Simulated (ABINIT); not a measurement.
# Beyond one shot: PbSe (Clausthalite), part 2 of 3

Wanted: G0W0 and self-consistent gaps of PbSe (Clausthalite), with the cost of the cycles.

ABINIT 10.8.3; PBE and many-body steps on it, plane waves. Known limits of the many-body steps: not at the basis limit; model gap, bands may invert with spin-orbit coupling; mesh may overstate the screening; screening runs away on this mesh; no spin-orbit coupling; coarse k mesh.

So far. Step 4 (G0W0): The gap on the mesh goes from 0.30 eV to 0.35 eV, a correction of +0.05 eV. Step 5 (QSGW, cycle 1): Against G0W0 in ABINIT (4×4×4 mesh, 153 bands, screening to 163.3 eV, Godby-Needs plasmon pole), the gap moves by +0.013 eV.

## (6) Screening, 4×4×4 mesh, 153 bands, screening to 163.3 eV

This step: RPA screening on PBE, plane waves, norm-conserving pseudopotentials.

Input file run.abi:

```
acell 3*1.0 Angstrom
rprim 
  -0.000000000000 3.060650000000 3.060650000000
  3.060650000000 0.000000000000 3.060650000000
  3.060650000000 3.060650000000 -0.000000000000
ntypat 2
znucl 82 34
natom 2
typat 1 2
xred 
  0.000000000000 0.000000000000 0.000000000000
  0.500000000000 0.500000000000 0.500000000000
pp_dirpath "pseudos"
pseudos "Pb.upf, Se.upf"
ecut 48
ngkpt 4 4 4
nshiftk 1
shiftk 0 0 0
kptopt 1
chksymbreak 0
istwfk *1
occopt 1
irdwfk 1
optdriver 3
nband 153
ecuteps 6
inclvkb 2
awtr 1
symchi 1
gwcalctyp 28
mbpt_sciss 0.418 eV
nqptdm 1
qptdm 
  0 0 0
indata_prefix "in"
outdata_prefix "out"
tmpdata_prefix "tmp"
```

On the command line:

```console
$ OMP_NUM_THREADS=1 mpirun -n 4 abinit run.abi > log
```

The program printed:

```text
.Version 10.8.3 of ABINIT. v10.8.2 released Aug 2026.

 Symmetries : space group Fm -3 m (#225); Bravais cF (face-center cubic)
[... echo of the input left out ...]
== DATASET  1 ==================================================================
-   mpi_nproc: 4, omp_nthreads: 1 (-1 if OMP is not activated)

--- !DatasetInfo
iteration_state: {dtset: 1, }
dimensions: {natom: 2, nkpt: 8, mband: 153, nsppol: 1, nspinor: 1, nspden: 1, mpw: 6183, }
cutoff_energies: {ecut:  48.0, pawecutdg:  -1.0, }
electrons: {nelect:   4.60000000E+01, charge:   0.00000000E+00, occopt:   1.00000000E+00, tsmear:   1.00000000E-02, }

 SCREENING: Calculation of the susceptibility and dielectric matrices

 Based on a program developped by R.W. Godby, V. Olevano, G. Onida, and L. Reining.
 Incorporated in ABINIT by V. Olevano, G.-M. Rignanese, and M. Torrent.
.Using double precision arithmetic ; gwpc =  8

[... cell and pseudopotentials left out ...]
--------------------------------------------------------------------------------

 ==== K-mesh for the wavefunctions ====
 Number of points in the irreducible wedge :     8
[... list of points left out ...]
 Together with 48 symmetry operations and time-reversal symmetry
 yields    64 points in the full Brillouin Zone.

 ==== Q-mesh for the screening function ====
 Number of points in the irreducible wedge :     8
[... list of points left out ...]
 Together with 48 symmetry operations and time-reversal symmetry
 yields    64 points in the full Brillouin Zone.

 setmesh: FFT mesh size selected  =    36x   36x   36
          total number of points  =        46656

 vcoul_init : cutoff-mode = AUXILIARY_FUNCTION
 q-points for optical limit:   1
     1)      0.000010    0.000020    0.000030

 Dielectric matrix will be calculated only for some
 selected q points provided by the user through the input variables
 nqptdm and qptdm

- screening: taking advantage of time-reversal symmetry
- Maximum band index for partially occupied states nbvw = 23
- Remaining bands to be divided among processors   nbcw = 130
- Number of bands treated by each node ~32

 rdqps: reading QP wavefunctions of the previous step
        looking for file in_QPS
 file not found, 1st iteration initialized with KS eigenelements

 screening : performing a first self-consistency
 update of the energies in W by a scissor operator
 applying a scissor operator of [eV] :   0.418

 Number of electrons calculated from density =   46.0000; Expected =   46.0000
 average of density, n =  0.118875
 r_s =    1.2617
 omega_plasma =   33.2584 [eV]

 calculating chi0 at frequencies [eV] :
  1    0.000000E+00    0.000000E+00
  2    0.000000E+00    3.325835E+01

--------------------------------------------------------------------------------
  q-point number  1        q = ( 0.000000, 0.000000, 0.000000) [r.l.u.]
--------------------------------------------------------------------------------
[... chi0 elements left out ...]
 For q-point:  0.000010 0.000020 0.000030
  dielectric constant =  56.2913
  dielectric constant without local fields =  59.4708

  Average fulfillment of the sum rule on Im[epsilon] for q-point    1 :     57.43  [%]
[... wings left out ...]
== END DATASET(S) ==============================================================
================================================================================

 -outvars: echo values of variables after computation  --------
           etotal      0.0000000000E+00
            nband         153
             nkpt           8
          spgroup         225
 [... the other variables as echoed above ...]

 Calculation completed.
```

Wall time 14 s (4 MPI ranks of Intel Xeon 6975P-C (Granite Rapids), shared host); peak memory 1.9 GiB.

Numbers from this step:

* ε∞ with local fields, on this mesh, along the program's q direction: 56.29
* the same without local fields: 59.47
* plasma frequency: 33.26 eV
* plane waves in the screening matrix: 283

This screening uses the functional's bands under a rigid shift, the mean opening of the cycle before.

## (7) Screening, 4×4×4 mesh, 153 bands, screening to 163.3 eV

This step: RPA screening on PBE from quasiparticle energies and orbitals, plane waves, norm-conserving pseudopotentials.

run.abi: that of step 6 with these lines changed.

```diff
@@ -29,7 +29,13 @@
 symchi 1
+irdqps 1
 gwcalctyp 28
-mbpt_sciss 0.418 eV
-nqptdm 1
+nqptdm 7
 qptdm 
-  0 0 0
+  0.2500000000 0.0000000000 0.0000000000
+  0.5000000000 0.0000000000 0.0000000000
+  0.2500000000 0.2500000000 0.0000000000
+  0.5000000000 0.2500000000 0.0000000000
+  -0.2500000000 0.2500000000 0.0000000000
+  0.5000000000 0.5000000000 0.0000000000
+  -0.2500000000 0.5000000000 0.2500000000
 indata_prefix "in"
```

Input file mrgscr.stdin:

```
2
merged
q0_SCR
out_SCR
1
```

On the command line:

```console
$ OMP_NUM_THREADS=1 mpirun -n 4 abinit run.abi > log; mrgscr < mrgscr.stdin
```

The program printed:

```text
.Version 10.8.3 of ABINIT. v10.8.2 released Aug 2026.

 Symmetries : space group Fm -3 m (#225); Bravais cF (face-center cubic)
[... echo of the input left out ...]
== DATASET  1 ==================================================================
-   mpi_nproc: 4, omp_nthreads: 1 (-1 if OMP is not activated)

--- !DatasetInfo
iteration_state: {dtset: 1, }
dimensions: {natom: 2, nkpt: 8, mband: 153, nsppol: 1, nspinor: 1, nspden: 1, mpw: 6183, }
cutoff_energies: {ecut:  48.0, pawecutdg:  -1.0, }
[...]
q-point number  1        q = ( 0.250000, 0.000000, 0.000000) [r.l.u.]
--------------------------------------------------------------------------------
[... chi0 elements left out ...]
  Average fulfillment of the sum rule on Im[epsilon] for q-point    2 :     66.98  [%]

--------------------------------------------------------------------------------
  q-point number  2        q = ( 0.500000, 0.000000, 0.000000) [r.l.u.]
--------------------------------------------------------------------------------
[... chi0 elements left out ...]
  Average fulfillment of the sum rule on Im[epsilon] for q-point    3 :     62.93  [%]

 [... 5 further q-points ...]
```

Wall time 78 s (4 MPI ranks); peak memory 1.9 GiB; 5.2 min of CPU time.

This step gave:

- plasma frequency: 33.26 eV
- plane waves in the screening matrix: 283

This screening reads the quasiparticle levels of the cycle before.

## (8) QSGW, cycle 2

The corrected levels of the last cycle go back in.

This step: QSGW on PBE, plane waves, norm-conserving pseudopotentials.

run.abi: that of step 7 with these lines changed.

```diff
@@ -23,12 +23,10 @@
 irdwfk 1
-optdriver 3
+optdriver 4
 nband 153
-ecuteps 6
-inclvkb 2
-awtr 1
-symchi 1
-irdqps 1
 gwcalctyp 28
-nqptdm 7
-qptdm 
+ecutsigx 48
+symsigma 0
+nkptgw 8
+kptgw 
+  0.0000000000 0.0000000000 0.0000000000
   0.2500000000 0.0000000000 0.0000000000
@@ -40,2 +38,16 @@
   -0.2500000000 0.5000000000 0.2500000000
+bdgw 
+  20 36
+  20 36
+  20 36
+  20 36
+  20 36
+  20 36
+  20 36
+  20 36
+ecuteps 6
+irdscr 1
+ppmodel 1
+irdqps 1
+rhoqpmix 0.3
 indata_prefix "in"
```

On the command line:

```console
$ OMP_NUM_THREADS=1 mpirun -n 4 abinit run.abi > log
```

The program printed:

```text
.Version 10.8.3 of ABINIT. v10.8.2 released Aug 2026.

 Symmetries : space group Fm -3 m (#225); Bravais cF (face-center cubic)
[... echo of the input left out ...]
== DATASET  1 ==================================================================
-   mpi_nproc: 4, omp_nthreads: 1 (-1 if OMP is not activated)

--- !DatasetInfo
iteration_state: {dtset: 1, }
dimensions: {natom: 2, nkpt: 8, mband: 153, nsppol: 1, nspinor: 1, nspden: 1, mpw: 6183, }
cutoff_energies: {ecut:  48.0, pawecutdg:  -1.0, }
[...]
.  kptgw no:  3; Maximum DeltaE = (   0.110   0.002) for band index: 17
[...]
.  kptgw no:  7; Maximum DeltaE = (   0.062   0.001) for band index: 14
.  kptgw no:  8; Maximum DeltaE = (   0.106   0.001) for band index: 16

== END DATASET(S) ==============================================================
================================================================================

 -outvars: echo values of variables after computation  --------
           etotal      0.0000000000E+00
            nband         153
             nkpt           8
          spgroup         225
 [... the other variables as echoed above ...]

 Calculation completed.
```

Elapsed: 8.3 min, on 4 MPI ranks; peak memory 2.9 GiB.

Numbers from this step:

```
quasiparticle gap on the mesh                         : 0.3820 eV
gap of the density functional on the mesh             : 0.2961 eV
k of the valence top                                  : 0.5, 0, 0
k of the conduction bottom                            : 0.5, 0, 0
least direct quasiparticle gap on the computed points : 0.3820 eV
```

Against the cycle before, the gap moves by +0.024 eV.

## (9) Screening, 4×4×4 mesh, 153 bands, screening to 163.3 eV

This step: RPA screening on PBE, plane waves, norm-conserving pseudopotentials.

Input file run.abi:

```
acell 3*1.0 Angstrom
rprim 
  -0.000000000000 3.060650000000 3.060650000000
  3.060650000000 0.000000000000 3.060650000000
  3.060650000000 3.060650000000 -0.000000000000
ntypat 2
znucl 82 34
natom 2
typat 1 2
xred 
  0.000000000000 0.000000000000 0.000000000000
  0.500000000000 0.500000000000 0.500000000000
pp_dirpath "pseudos"
pseudos "Pb.upf, Se.upf"
ecut 48
ngkpt 4 4 4
nshiftk 1
shiftk 0 0 0
kptopt 1
chksymbreak 0
istwfk *1
occopt 1
irdwfk 1
optdriver 3
nband 153
ecuteps 6
inclvkb 2
awtr 1
symchi 1
gwcalctyp 28
mbpt_sciss 0.442 eV
nqptdm 1
qptdm 
  0 0 0
indata_prefix "in"
outdata_prefix "out"
tmpdata_prefix "tmp"
```

The program printed:

```text
.Version 10.8.3 of ABINIT. v10.8.2 released Aug 2026.

 Symmetries : space group Fm -3 m (#225); Bravais cF (face-center cubic)
[... echo of the input left out ...]
== DATASET  1 ==================================================================
-   mpi_nproc: 4, omp_nthreads: 1 (-1 if OMP is not activated)

--- !DatasetInfo
iteration_state: {dtset: 1, }
dimensions: {natom: 2, nkpt: 8, mband: 153, nsppol: 1, nspinor: 1, nspden: 1, mpw: 6183, }
cutoff_energies: {ecut:  48.0, pawecutdg:  -1.0, }
[...]
[... chi0 elements left out ...]
 For q-point:  0.000010 0.000020 0.000030
  dielectric constant =  54.9847
  dielectric constant without local fields =  58.0554

  Average fulfillment of the sum rule on Im[epsilon] for q-point    1 :     57.46  [%]
[... wings left out ...]
== END DATASET(S) ==============================================================
================================================================================

 -outvars: echo values of variables after computation  --------
           etotal      0.0000000000E+00
            nband         153
             nkpt           8
          spgroup         225
 [... the other variables as echoed above ...]

 Calculation completed.
```

Wall time 15 s (4 MPI ranks); peak memory 1.8 GiB.

This step gave:

```
ε∞ with local fields, on this mesh, along the program's q direction : 54.98
the same without local fields                                       : 58.06
plasma frequency                                                    : 33.26 eV
plane waves in the screening matrix                                 : 283
```

This screening uses the functional's bands under a rigid shift, the mean opening of the cycle before.

## (10) Screening, 4×4×4 mesh, 153 bands, screening to 163.3 eV

This step: RPA screening on PBE from quasiparticle energies and orbitals, plane waves, norm-conserving pseudopotentials.

run.abi: that of step 9 with these lines changed.

```diff
@@ -29,7 +29,13 @@
 symchi 1
+irdqps 1
 gwcalctyp 28
-mbpt_sciss 0.442 eV
-nqptdm 1
+nqptdm 7
 qptdm 
-  0 0 0
+  0.2500000000 0.0000000000 0.0000000000
+  0.5000000000 0.0000000000 0.0000000000
+  0.2500000000 0.2500000000 0.0000000000
+  0.5000000000 0.2500000000 0.0000000000
+  -0.2500000000 0.2500000000 0.0000000000
+  0.5000000000 0.5000000000 0.0000000000
+  -0.2500000000 0.5000000000 0.2500000000
 indata_prefix "in"
```

mrgscr.stdin is that of step 7.

On the command line:

```console
$ OMP_NUM_THREADS=1 mpirun -n 4 abinit run.abi > log; mrgscr < mrgscr.stdin
```

The program printed:

```text
.Version 10.8.3 of ABINIT. v10.8.2 released Aug 2026.

 Symmetries : space group Fm -3 m (#225); Bravais cF (face-center cubic)
[... echo of the input left out ...]
== DATASET  1 ==================================================================
-   mpi_nproc: 4, omp_nthreads: 1 (-1 if OMP is not activated)

--- !DatasetInfo
iteration_state: {dtset: 1, }
dimensions: {natom: 2, nkpt: 8, mband: 153, nsppol: 1, nspinor: 1, nspden: 1, mpw: 6183, }
cutoff_energies: {ecut:  48.0, pawecutdg:  -1.0, }
[...]
q-point number  1        q = ( 0.250000, 0.000000, 0.000000) [r.l.u.]
--------------------------------------------------------------------------------
[... chi0 elements left out ...]
  Average fulfillment of the sum rule on Im[epsilon] for q-point    2 :     67.02  [%]

--------------------------------------------------------------------------------
  q-point number  2        q = ( 0.500000, 0.000000, 0.000000) [r.l.u.]
--------------------------------------------------------------------------------
[... chi0 elements left out ...]
  Average fulfillment of the sum rule on Im[epsilon] for q-point    3 :     62.97  [%]

 [... 5 further q-points ...]
```

The job ended after 76 s (4 MPI ranks; peak memory 1.9 GiB; 5.1 min of CPU time).

This step gave:

* plasma frequency: 33.26 eV
* plane waves in the screening matrix: 283

This screening reads the quasiparticle levels of the cycle before.

## (11) QSGW, cycle 3

This step: QSGW on PBE, plane waves, norm-conserving pseudopotentials.

run.abi: that of step 10 with these lines changed.

```diff
@@ -23,12 +23,10 @@
 irdwfk 1
-optdriver 3
+optdriver 4
 nband 153
-ecuteps 6
-inclvkb 2
-awtr 1
-symchi 1
-irdqps 1
 gwcalctyp 28
-nqptdm 7
-qptdm 
+ecutsigx 48
+symsigma 0
+nkptgw 8
+kptgw 
+  0.0000000000 0.0000000000 0.0000000000
   0.2500000000 0.0000000000 0.0000000000
@@ -40,2 +38,16 @@
   -0.2500000000 0.5000000000 0.2500000000
+bdgw 
+  20 36
+  20 36
+  20 36
+  20 36
+  20 36
+  20 36
+  20 36
+  20 36
+ecuteps 6
+irdscr 1
+ppmodel 1
+irdqps 1
+rhoqpmix 0.3
 indata_prefix "in"
```

On the command line:

```console
$ OMP_NUM_THREADS=1 mpirun -n 4 abinit run.abi > log
```

The program printed:

```text
.Version 10.8.3 of ABINIT. v10.8.2 released Aug 2026.

 Symmetries : space group Fm -3 m (#225); Bravais cF (face-center cubic)
[... echo of the input left out ...]
== DATASET  1 ==================================================================
-   mpi_nproc: 4, omp_nthreads: 1 (-1 if OMP is not activated)

--- !DatasetInfo
iteration_state: {dtset: 1, }
dimensions: {natom: 2, nkpt: 8, mband: 153, nsppol: 1, nspinor: 1, nspden: 1, mpw: 6183, }
cutoff_energies: {ecut:  48.0, pawecutdg:  -1.0, }
[...]
.  kptgw no:  3; Maximum DeltaE = (  -0.003   0.000) for band index: 14
[...]
.  kptgw no:  7; Maximum DeltaE = (  -0.022   0.000) for band index:  5
.  kptgw no:  8; Maximum DeltaE = (   0.005   0.001) for band index: 16

== END DATASET(S) ==============================================================
================================================================================

 -outvars: echo values of variables after computation  --------
           etotal      0.0000000000E+00
            nband         153
             nkpt           8
          spgroup         225
 [... the other variables as echoed above ...]

 Calculation completed.
```

It took 8.3 min on 4 MPI ranks; peak memory 2.9 GiB; 33 min of CPU time.

This step gave:

```yaml
quasiparticle_gap_on_the_mesh: 0.4170 eV
gap_of_the_density_functional_on_the_mesh: 0.2961 eV
k_of_the_valence_top: 0.5, 0, 0
k_of_the_conduction_bottom: 0.5, 0, 0
least_direct_quasiparticle_gap_on_the_computed_points: 0.4170 eV
```

Against the cycle before, the gap moves by +0.035 eV.

## (12) Screening, 4×4×4 mesh, 153 bands, screening to 163.3 eV

This step: RPA screening on PBE, plane waves, norm-conserving pseudopotentials.

Input file run.abi:

```
acell 3*1.0 Angstrom
rprim 
  -0.000000000000 3.060650000000 3.060650000000
  3.060650000000 0.000000000000 3.060650000000
  3.060650000000 3.060650000000 -0.000000000000
ntypat 2
znucl 82 34
natom 2
typat 1 2
xred 
  0.000000000000 0.000000000000 0.000000000000
  0.500000000000 0.500000000000 0.500000000000
pp_dirpath "pseudos"
pseudos "Pb.upf, Se.upf"
ecut 48
ngkpt 4 4 4
nshiftk 1
shiftk 0 0 0
kptopt 1
chksymbreak 0
istwfk *1
occopt 1
irdwfk 1
optdriver 3
nband 153
ecuteps 6
inclvkb 2
awtr 1
symchi 1
gwcalctyp 28
mbpt_sciss 0.468 eV
nqptdm 1
qptdm 
  0 0 0
indata_prefix "in"
outdata_prefix "out"
tmpdata_prefix "tmp"
```

The program printed:

```text
.Version 10.8.3 of ABINIT. v10.8.2 released Aug 2026.

 Symmetries : space group Fm -3 m (#225); Bravais cF (face-center cubic)
[... echo of the input left out ...]
== DATASET  1 ==================================================================
-   mpi_nproc: 4, omp_nthreads: 1 (-1 if OMP is not activated)

--- !DatasetInfo
iteration_state: {dtset: 1, }
dimensions: {natom: 2, nkpt: 8, mband: 153, nsppol: 1, nspinor: 1, nspden: 1, mpw: 6183, }
cutoff_energies: {ecut:  48.0, pawecutdg:  -1.0, }
[...]
[... chi0 elements left out ...]
 For q-point:  0.000010 0.000020 0.000030
  dielectric constant =  53.6512
  dielectric constant without local fields =  56.6138

  Average fulfillment of the sum rule on Im[epsilon] for q-point    1 :     57.49  [%]
[... wings left out ...]
== END DATASET(S) ==============================================================
================================================================================

 -outvars: echo values of variables after computation  --------
           etotal      0.0000000000E+00
            nband         153
             nkpt           8
          spgroup         225
 [... the other variables as echoed above ...]

 Calculation completed.
```

The job ended after 15 s (4 MPI ranks; peak memory 1.7 GiB; 60 s of CPU time).

Numbers from this step:

* ε∞ with local fields, on this mesh, along the program's q direction: 53.65
* the same without local fields: 56.61
* plasma frequency: 33.26 eV
* plane waves in the screening matrix: 283

This screening uses the functional's bands under a rigid shift, the mean opening of the cycle before.

## (13) Screening, 4×4×4 mesh, 153 bands, screening to 163.3 eV

This step: RPA screening on PBE from quasiparticle energies and orbitals, plane waves, norm-conserving pseudopotentials.

run.abi: that of step 12 with these lines changed.

```diff
@@ -29,7 +29,13 @@
 symchi 1
+irdqps 1
 gwcalctyp 28
-mbpt_sciss 0.468 eV
-nqptdm 1
+nqptdm 7
 qptdm 
-  0 0 0
+  0.2500000000 0.0000000000 0.0000000000
+  0.5000000000 0.0000000000 0.0000000000
+  0.2500000000 0.2500000000 0.0000000000
+  0.5000000000 0.2500000000 0.0000000000
+  -0.2500000000 0.2500000000 0.0000000000
+  0.5000000000 0.5000000000 0.0000000000
+  -0.2500000000 0.5000000000 0.2500000000
 indata_prefix "in"
```

mrgscr.stdin is that of step 10.

On the command line:

```console
$ OMP_NUM_THREADS=1 mpirun -n 4 abinit run.abi > log; mrgscr < mrgscr.stdin
```

The program printed:

```text
.Version 10.8.3 of ABINIT. v10.8.2 released Aug 2026.

 Symmetries : space group Fm -3 m (#225); Bravais cF (face-center cubic)
[... echo of the input left out ...]
== DATASET  1 ==================================================================
-   mpi_nproc: 4, omp_nthreads: 1 (-1 if OMP is not activated)

--- !DatasetInfo
iteration_state: {dtset: 1, }
dimensions: {natom: 2, nkpt: 8, mband: 153, nsppol: 1, nspinor: 1, nspden: 1, mpw: 6183, }
cutoff_energies: {ecut:  48.0, pawecutdg:  -1.0, }
[...]
q-point number  1        q = ( 0.250000, 0.000000, 0.000000) [r.l.u.]
--------------------------------------------------------------------------------
[... chi0 elements left out ...]
  Average fulfillment of the sum rule on Im[epsilon] for q-point    2 :     67.03  [%]

--------------------------------------------------------------------------------
  q-point number  2        q = ( 0.500000, 0.000000, 0.000000) [r.l.u.]
--------------------------------------------------------------------------------
[... chi0 elements left out ...]
  Average fulfillment of the sum rule on Im[epsilon] for q-point    3 :     62.98  [%]

 [... 5 further q-points ...]
```

Elapsed: 76 s, on 4 MPI ranks; peak memory 1.9 GiB.

Numbers from this step:

| Quantity | Value |
| --- | --- |
| plasma frequency | 33.26 eV |
| plane waves in the screening matrix | 283 |

This screening reads the quasiparticle levels of the cycle before.

(Continued in part 3 of 3.)

[Paths, hosts, dates, memory and timing lines, banners, echoed tables and standing remarks are left out of the program output.]

[Logs are printed without paths, hosts, clocks, repeated set-up lines and the standing remarks that a program may print on its own settings, such as how far it seeks lower states.]

[Runs of the session that timed out or met a known fault of the program may be left out.]

[Hosts, paths, dates, database ids (printed as entryN), source tags and the programs' standing remarks are cut or masked in the printed files.]

[G0W0 gaps are taken among the corrected bands and points alone; a level outside them can change the order at an edge.]

[Where the unnamed code stands beside ABINIT at settings called matched, ABINIT's density can come from a denser mesh and the files from another edition; pairs whose starting gaps differed by over 0.03 eV were left out, so agreement reads better than it is.]
